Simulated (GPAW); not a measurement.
# Monolayer MgCl2: surface electronic structure

Wanted: the bands by layer, the work function or ionisation potential, and valence spectra of monolayer MgCl2.

Method: DFT, PBEsol, PAW datasets of GPAW, plane waves, scalar-relativistic, in GPAW 26.7.0.

Most raw output is cut from this account.

### Step 1. The starting structure

The structure is tetragonal, space group P-4m2 (No. 115). Conventional cell: a = 3.933 Å, b = 3.933 Å, c = 5.664 Å, α = 90.00°, β = 90.00°, γ = 90.00°. Nearest to Cl lie 2 Mg at 2.37 Å. Mg has 4 Cl at 2.37 Å nearest. Farther neighbours and most contacts between anions are not listed.

Structure file:

```xyz
3
Lattice="3.9335 0.0000 0.0000 0.0000 3.9335 0.0000 0.0000 0.0000 5.6643" Properties=species:S:1:pos:R:3 pbc="T T T"
Cl    1.9667    0.0000    4.3334
Cl    0.0000    1.9667    1.3310
Mg    1.9667    1.9667    0.0000
```

### Step 2. The crystal that the slab is cut from

The crystal itself, as given and without relaxation, is the reference for what the surface changes.

Contents of run.py:

```python
import json
import numpy as np
from ase import Atoms
from ase.parallel import paropen
from gpaw import GPAW, PW, FermiDirac, Mixer, MixerDif, setup_paths

setup_paths.insert(0, '.')
atoms = Atoms(['Cl', 'Cl', 'Mg'],
              cell=[[3.933483, 0.0, 0.0], [0.0, 3.933483, 0.0], [0.0, 0.0, 5.664335]],
              scaled_positions=[[0.5, 0.0, 0.765026], [0.0, 0.5, 0.234974], [0.5, 0.5, 0.0]],
              pbc=(True, True, True))
params = dict(mode=PW(420),
              xc='PBEsol',
              kpts={'size': (6, 6, 4), 'gamma': True},
              occupations=FermiDirac(0.02),
              nbands=-4,
              maxiter=200,
              txt='gs.txt')
atoms.calc = calc = GPAW(**params)
atoms.get_potential_energy()
ef = calc.get_fermi_level()
nk, ns = len(calc.get_ibz_k_points()), calc.get_number_of_spins()
out = dict(free=atoms.get_potential_energy(force_consistent=True), ef=ef, nel=calc.get_number_of_electrons(), cell=atoms.cell[:], frac=atoms.get_scaled_positions(wrap=False),
           eig=[[calc.get_eigenvalues(k, s) for k in range(nk)] for s in range(ns)], forces=atoms.get_forces(apply_constraint=False))
with paropen('out.json', 'w') as f:
    json.dump(out, f, default=lambda a: a.tolist())
```

Started as:

```bash
> gpaw-setup -f PBEsol Cl > setup.log
> gpaw-setup -f PBEsol Mg > setup.log
> OMP_NUM_THREADS=1 mpirun -n 4 gpaw python run.py > run.log
```

The job ended after 5.5 s (4 MPI ranks of Intel Xeon Platinum 8488C (Sapphire Rapids), shared host).

This step gave:

```
free energy       : -10.91 eV
Fermi energy      : 0.7959 eV
gap on the k-mesh : 4.778 eV
```

At this level the gap is 4.78 eV on the k-mesh of the self-consistent run, which can miss the band edges.

### Step 3. Relaxing the atoms

System of this step: MgCl2. The cell holds 3 atoms: 2 Cl and 1 Mg. Its edges and angles: a = 3.933 Å, b = 3.933 Å, c = 17.662 Å, α = 90.0°, β = 90.0°, γ = 90.0°. It derives from MgCl2. How the cell was made: sheets cut from a layered crystal; 1 sheet. Regions: L1, 1 atom (1 Cl); L2, 1 atom (1 Mg); L3, 1 atom (1 Cl). Vacuum lies along c.

The cut or typed positions aren't at rest, and spectra shift with geometry, so the relaxation comes first.

Contents of run.py:

```python
import json
import numpy as np
from ase import Atoms
from ase.parallel import paropen
from gpaw import GPAW, PW, FermiDirac, Mixer, MixerDif, setup_paths
from ase.constraints import FixAtoms
from ase.optimize import BFGS

setup_paths.insert(0, '.')
atoms = Atoms(['Cl', 'Mg', 'Cl'],
              cell=[[3.933483, 0.0, 0.0], [0.0, 3.933483, 0.0], [0.0, 0.0, 17.661943]],
              scaled_positions=[[0.0, 0.5, 0.575358], [0.5, 0.5, 0.5], [0.5, 0.0, 0.424642]],
              pbc=(True, True, True))
params = dict(mode=PW(420),
              xc='PBEsol',
              kpts={'size': (6, 6, 1), 'gamma': True},
              occupations=FermiDirac(0.02),
              nbands=-8,
              maxiter=200,
              txt='gs.txt',
              mixer=Mixer(0.05, 8, 80))
atoms.calc = calc = GPAW(**params)
opt = BFGS(atoms, trajectory='relax.traj', logfile='relax.log')
done = opt.run(fmax=0.03, steps=45)
atoms.get_potential_energy()
ef = calc.get_fermi_level()
nk, ns = len(calc.get_ibz_k_points()), calc.get_number_of_spins()
out = dict(free=atoms.get_potential_energy(force_consistent=True), ef=ef, nel=calc.get_number_of_electrons(), cell=atoms.cell[:], frac=atoms.get_scaled_positions(wrap=False),
           eig=[[calc.get_eigenvalues(k, s) for k in range(nk)] for s in range(ns)], forces=atoms.get_forces(apply_constraint=False), done=bool(done))
out['v'] = calc.get_electrostatic_potential().mean(axis=(0, 1))
with paropen('out.json', 'w') as f:
    json.dump(out, f, default=lambda a: a.tolist())
```

Wall time 20 s (4 MPI ranks); 80 s of CPU time.

The steps of the relaxation:

| step | energy less that of the first step (eV) | largest force (eV/Å) |
| --- | --- | --- |
| 1 | 0.0000 | 0.1017 |
| 2 | -0.0003 | 0.1030 |
| 3 | 0.0504 | 0.5304 |
| 4 | -0.0021 | 0.0025 |

The atoms that moved most (Å):

| atom | dx | dy | dz | length |
| --- | --- | --- | --- | --- |
| Cl3 | 0.000 | 0.000 | 0.021 | 0.021 |
| Cl1 | 0.000 | 0.000 | -0.021 | 0.021 |

Final coordinates:

```xyz
3
Lattice="3.9335 0.0000 0.0000 0.0000 3.9335 0.0000 0.0000 0.0000 17.6619" Properties=species:S:1:pos:R:3
Cl    0.0000    1.9667   10.1410
Mg    1.9667    1.9667    8.8310
Cl    1.9667    0.0000    7.5209
```

This step gave:

```yaml
free_energy: -10.90 eV
fermi_energy: -3.494 eV
gap_on_the_k_mesh: 5.269 eV
ionisation_potential_upper_face: 8.048 eV
upper_vacuum_level_less_the_lowest_empty_level_kohn_sham_affinity: 2.779 eV
ionisation_potential_lower_face: 8.048 eV
```

The relaxation ends 0.7 meV an atom lower, with a reported largest force of 0.0025 eV/Å.

### Step 4. Layer-resolved bands, DOS and potential

The main run: bands along the zone's path, the DOS and the planar potential.

Contents of run.py:

```python
import json
import numpy as np
from ase import Atoms
from ase.parallel import paropen
from gpaw import GPAW, PW, FermiDirac, Mixer, MixerDif, setup_paths

setup_paths.insert(0, '.')
atoms = Atoms(['Cl', 'Mg', 'Cl'],
              cell=[[3.933483, 0.0, 0.0], [0.0, 3.933483, 0.0], [0.0, 0.0, 17.661943]],
              scaled_positions=[[-0.0, 0.5, 0.574174], [0.5, 0.5, 0.5], [0.5, -0.0, 0.425826]],
              pbc=(True, True, True))
params = dict(mode=PW(420),
              xc='PBEsol',
              kpts={'size': (8, 8, 1), 'gamma': True},
              occupations=FermiDirac(0.02),
              nbands=-8,
              maxiter=200,
              txt='gs.txt',
              mixer=Mixer(0.05, 8, 80))
atoms.calc = calc = GPAW(**params)
atoms.get_potential_energy()
ef = calc.get_fermi_level()
nk, ns = len(calc.get_ibz_k_points()), calc.get_number_of_spins()
out = dict(free=atoms.get_potential_energy(force_consistent=True), ef=ef, nel=calc.get_number_of_electrons(), cell=atoms.cell[:], frac=atoms.get_scaled_positions(wrap=False),
           eig=[[calc.get_eigenvalues(k, s) for k in range(nk)] for s in range(ns)], forces=atoms.get_forces(apply_constraint=False))
out['v'] = calc.get_electrostatic_potential().mean(axis=(0, 1))
out['site_potential'] = calc.get_atomic_electrostatic_potentials()
dos = calc.dos(shift_fermi_level=False)
e = ef + np.arange(-30, 12, 0.05)
out['e'], out['dos'] = e - ef, dos.raw_dos(e, width=0.12)
kpts = [[0.5, 0.5, 0.0], [0.475, 0.475, 0.0], [0.45, 0.45, 0.0], [0.425, 0.425, 0.0], ..., [0.5, 0.464286, 0.0]]  # list cut here
bands = calc.fixed_density(kpts=kpts, symmetry='off', txt='bands.txt', convergence={'bands': -2})
out['band_e'] = [[bands.get_eigenvalues(k, s) for k in range(len(kpts))] for s in range(ns)]
bands.write('bands.gpw', mode='all')
with paropen('out.json', 'w') as f:
    json.dump(out, f, default=lambda a: a.tolist())
```

Run time: 32 s. Hardware: 4 MPI ranks; 2.1 min of CPU time.

This step gave:

| Quantity | Value |
| --- | --- |
| Fermi energy | -3.479 eV |
| ionisation potential, upper face | 8.049 eV |
| ionisation potential, lower face | 8.049 eV |

A(k,E), total over k along the path and E. Zero: valence-band maximum.

Ten even steps from '_' (0.0 eV⁻¹) to '@' (4.3 eV⁻¹), each cell a mean:
```
****::______::::..----______::--::__..--==----________::****
______________..::__..------..__::--::______________________
__________________----______----..__________________________
______________________--==--..______________________________
____________________________________________________________
____________________________________________________________
____________________________________________________________
____________________________________________________________
____________________________________________________________
____________________________________________________________
____________________________________________________________
____________________________________________________________
______....::------==**********++++============--::....______
========****##**####++++++++++****++++++++++++****##++++++==
@@@@@@%%**==--------==++++++++++====++++++++++==::--**@@@@@@
========++++++****%%##++==++****==----========++****++++====
________..----==::..__________::----::______________________
==------::__________________________..--========--====----==
____________________________________________________________
____________________________________________________________
____________________________________________________________
____________________________________________________________
```
Columns: k along the path (Å⁻¹) from 0 to 2.73; rows upwards: E (eV) from -5.31 to 7.11.

A(k,E), top over k along the path and E. Zero: valence-band maximum.

Ten even steps from '0' (0.00 eV⁻¹) to '9' (1.27 eV⁻¹), each cell a mean:
```
552000222430003530011110000155
000000012013332011000000000000
000000000230002200000000000000
000000000003330000000000000000
000000000000000000000000000000
000000000000000000000000000000
000000000000000000000000000000
000000000000000000000000000000
000000000000000000000000000000
000000000000000000000000000000
000000000000000000000000000000
000000000000000000000000000000
000122444577677899999987521000
455566778754444433444446798654
999764332345553111110001125998
554456566864457843333232333445
000013342100000355300000000000
433320000000000000257777665334
000000000000000000000000000000
000000000000000000000000000000
000000000000000000000000000000
000000000000000000000000000000
```
Columns: k along the path (Å⁻¹) from 0 to 2.73; rows upwards: E (eV) from -5.31 to 7.11.

A(k,E), middle over k along the path and E. Zero: valence-band maximum.

Ten even steps from '0' (0.00 eV⁻¹) to '9' (1.11 eV⁻¹), each cell a mean:
```
662000221210001210134330000266
000000012002120023200000000000
000000000220002310000000000000
000000000003330000000000000000
000000000000000000000000000000
000000000000000000000000000000
000000000000000000000000000000
000000000000000000000000000000
000000000000000000000000000000
000000000000000000000000000000
000000000000000000000000000000
000000000000000000000000000000
000001111122222222111111100000
222344544444444444444444443222
999754332223333222333332236999
112234445665456543343344443221
000012232100000232100000000000
322220000000000000123333233223
000000000000000000000000000000
000000000000000000000000000000
000000000000000000000000000000
000000000000000000000000000000
```
Columns: k along the path (Å⁻¹) from 0 to 2.73; rows upwards: E (eV) from -5.31 to 7.11.

Peaks of A(k,E) at the labelled points: for each region the eleven nearest the zero at most, each over 6 % of that point's highest, and the highest may be left out; weight and spread sum the levels within three half widths or 0.3 eV, so near peaks share levels. Peaks of the spectral function, the first 40 of 56 rows:

| point | weight on | E (eV) | A (1/eV) | weight near the peak | rms spread of levels (eV) |
| --- | --- | --- | --- | --- | --- |
| M | total | -2.85 | 6.381 | 1 | 0 |
| M | total | -1.77 | 6.466 | 1 | 0 |
| M | total | -1.29 | 6.499 | 1 | 0 |
| M | total | -0.91 | 12.89 | 2 | 0 |
| M | total | -0.43 | 6.521 | 1 | 0 |
| M | total | 7.03 | 12.72 | 2 | 0 |
| M | top | -2.85 | 1.776 | 0.278 | 0 |
| M | top | -1.77 | 2.198 | 0.341 | 0 |
| M | top | -1.29 | 1.966 | 0.303 | 0 |
| M | top | -0.91 | 3.398 | 0.525 | 0 |
| M | top | -0.43 | 2.327 | 0.359 | 0 |
| M | top | 7.03 | 3.198 | 0.503 | 0 |
| M | middle | -2.85 | 1.247 | 0.196 | 0 |
| M | middle | -1.77 | 0.562 | 0.084 | 0 |
| M | middle | -1.29 | 1.099 | 0.165 | 0 |
| M | middle | -0.91 | 3.914 | 0.613 | 0 |
| M | middle | -0.43 | 0.478 | 0.068 | 0 |
| M | middle | 7.03 | 3.347 | 0.526 | 0 |
| Γ | total | -1.79 | 6.519 | 1 | 0 |
| Γ | total | -1.29 | 12.7 | 2 | 0 |
| Γ | total | -0.63 | 6.373 | 1 | 0 |
| Γ | total | -0.09 | 12.43 | 2 | 0 |
| Γ | total | 5.27 | 6.349 | 1 | 0 |
| Γ | total | 6.41 | 6.302 | 1 | 0 |
| Γ | top | -1.79 | 1.726 | 0.264 | 0 |
| Γ | top | -1.29 | 3.952 | 0.623 | 0 |
| Γ | top | -0.63 | 1.694 | 0.264 | 0 |
| Γ | top | -0.09 | 4.257 | 0.686 | 0 |
| Γ | top | 5.27 | 1.712 | 0.27 | 0 |
| Γ | top | 6.41 | 2.025 | 0.322 | 0 |
| Γ | middle | -1.79 | 2.21 | 0.344 | 0 |
| Γ | middle | -1.29 | 1.742 | 0.272 | 0 |
| Γ | middle | -0.63 | 1.722 | 0.275 | 0 |
| Γ | middle | -0.09 | 1.133 | 0.18 | 0 |
| Γ | middle | 5.27 | 1.417 | 0.224 | 0 |
| Γ | middle | 6.41 | 0.938 | 0.149 | 0 |
| X | total | -2.75 | 6.238 | 1 | 0 |
| X | total | -1.65 | 6.48 | 1 | 0 |
| X | total | -1.15 | 6.417 | 1 | 0 |
| X | total | -0.81 | 6.486 | 1 | 0 |

From the valence-band maximum. Planar mean, electrostatic potential against z:

| z (Å) | planar mean, electrostatic potential (eV) |
| --- | --- |
| 0.0 | 8.05 |
| 0.5 | 8.05 |
| 1.0 | 8.05 |
| 1.5 | 8.05 |
| 2.0 | 8.05 |
| 2.5 | 8.05 |
| 3.0 | 8.05 |
| 3.5 | 8.05 |
| 4.0 | 8.05 |
| 4.5 | 8.05 |
| 5.0 | 8.04 |
| 5.5 | 8.02 |
| 6.0 | 7.87 |
| 6.5 | 7.08 |
| 7.0 | 2.93 |
| 7.5 | -6.26 |
| 8.0 | -0.354 |
| 8.5 | 0.0961 |
| 9.0 | -0.793 |
| 9.5 | 0.767 |
| 10.0 | -5.59 |
| 10.5 | -0.114 |
| 11.0 | 6.35 |
| 11.5 | 7.74 |
| 12.0 | 7.99 |
| 12.5 | 8.04 |
| 13.0 | 8.05 |
| 13.5 | 8.05 |
| 14.0 | 8.05 |
| 14.5 | 8.05 |
| 15.0 | 8.05 |
| 15.5 | 8.05 |
| 16.0 | 8.05 |
| 16.5 | 8.05 |
| 17.0 | 8.05 |
| 17.5 | 8.05 |

The DOS has structure finer than the step of the table below, so its rows give means over 1 eV, whole bins alone (the curve runs from -14.3 to 7.94 eV). Peaks (eV: height): -12.7: 11.4, -2.7: 3.75, -1.4: 8.02, -0.8: 8.29, -0.2: 6.54, 7.4: 3.06.

Table of DOS by E, zero at the valence-band maximum; means over each step:

| E (eV) | DOS (states/eV/cell) |
| --- | --- |
| -13 | 3.48 |
| -12 | 0.519 |
| -11 | 0 |
| -10 | 0 |
| -9 | 0 |
| -8 | 0 |
| -7 | 0 |
| -6 | 0 |
| -5 | 0 |
| -4 | 0 |
| -3 | 1.07 |
| -2 | 2.63 |
| -1 | 5.28 |
| 0 | 3.01 |
| 1 | 0 |
| 2 | 0 |
| 3 | 0 |
| 4 | 0 |
| 5 | 0.0689 |
| 6 | 0.526 |
| 7 | 1.98 |

Electrostatic potential energy averaged over the atom's compensation charge by atom:

| atom | electrostatic potential energy averaged over the atom's compensation charge (eV) |
| --- | --- |
| Cl1 | -194 |
| Mg2 | -59 |
| Cl3 | -194 |

States with weight above 0.08 nearest the zero at M of the zone, within the window kept, -2.9 to 7.2 eV (levels that the program groups as degenerate share a row):

| E (eV) | weight, total | weight, top | weight, middle |
| --- | --- | --- | --- |
| -2.85 | 1.00 | 0.28 | 0.20 |
| -1.77 | 1.00 | 0.34 | 0.08 |
| -1.30 | 1.00 | 0.30 | 0.17 |
| -0.91 | 2.00 | 0.53 | 0.61 |
| -0.43 | 1.00 | 0.36 | 0.07 |
| 7.03 | 2.00 | 0.50 | 0.53 |

States with weight above 0.08 nearest the zero at Γ of the zone, within the window kept, -2.9 to 7.2 eV (levels that the program groups as degenerate share a row):

| E (eV) | weight, total | weight, top | weight, middle |
| --- | --- | --- | --- |
| -1.79 | 1.00 | 0.26 | 0.34 |
| -1.29 | 2.00 | 0.62 | 0.27 |
| -0.64 | 1.00 | 0.26 | 0.28 |
| -0.08 | 2.00 | 0.69 | 0.18 |
| 5.27 | 1.00 | 0.27 | 0.22 |
| 6.42 | 1.00 | 0.32 | 0.15 |

States with weight above 0.08 nearest the zero at X of the zone, within the window kept, -2.9 to 7.2 eV (levels that the program groups as degenerate share a row):

| E (eV) | weight, total | weight, top | weight, middle |
| --- | --- | --- | --- |
| -2.74 | 1.00 | 0.51 | 0.20 |
| -1.65 | 1.00 | 0.23 | 0.25 |
| -1.14 | 1.00 | 0.00 | 0.12 |
| -0.80 | 1.00 | 0.11 | 0.25 |
| -0.45 | 1.00 | 0.30 | 0.17 |
| 0.00 | 1.00 | 0.68 | 0.10 |
| 6.88 | 1.00 | 0.10 | 0.28 |

The largest force component on a free atom is 0.004 eV/Å, so the atoms are at rest for these settings too.

### Step 5. Summary of results

```json
{"ionisation potential": "8.05 eV", "electron affinity (Kohn–Sham)": "2.78 eV"}
```

In words: The valence top of monolayer MgCl2 lies 8.05 eV below the vacuum and the lowest empty level 2.78 eV. The gap on the path is indirect, from X to Γ. The scalar-relativistic gap is 0.49 eV wider than in the crystal as given, the usual direction, since the bands that disperse along the stacking narrow in few sheets; relaxation of the sheet may add to it. The structure comes from a computed Materials Project entry, not from a measurement. The in-plane lattice is the parent's, not this functional's own, and band edges are sensitive to such strain. The affinity uses the Kohn–Sham gap, which is too small, so the true affinity is lower and the true ionisation potential usually higher.

[Logs are printed without paths, hosts, clocks, repeated set-up lines and the standing remarks that a program may print on its own settings, such as how far it seeks lower states.]

[Hosts, paths, dates, database ids (printed as entryN), source tags and the programs' standing remarks are cut or masked in the printed files.]

[Maps of the electrostatic potential energy from the unnamed code leave out the sawtooth potential of an applied field or a dipole correction, so their vacuum need not be flat; work functions include it.]
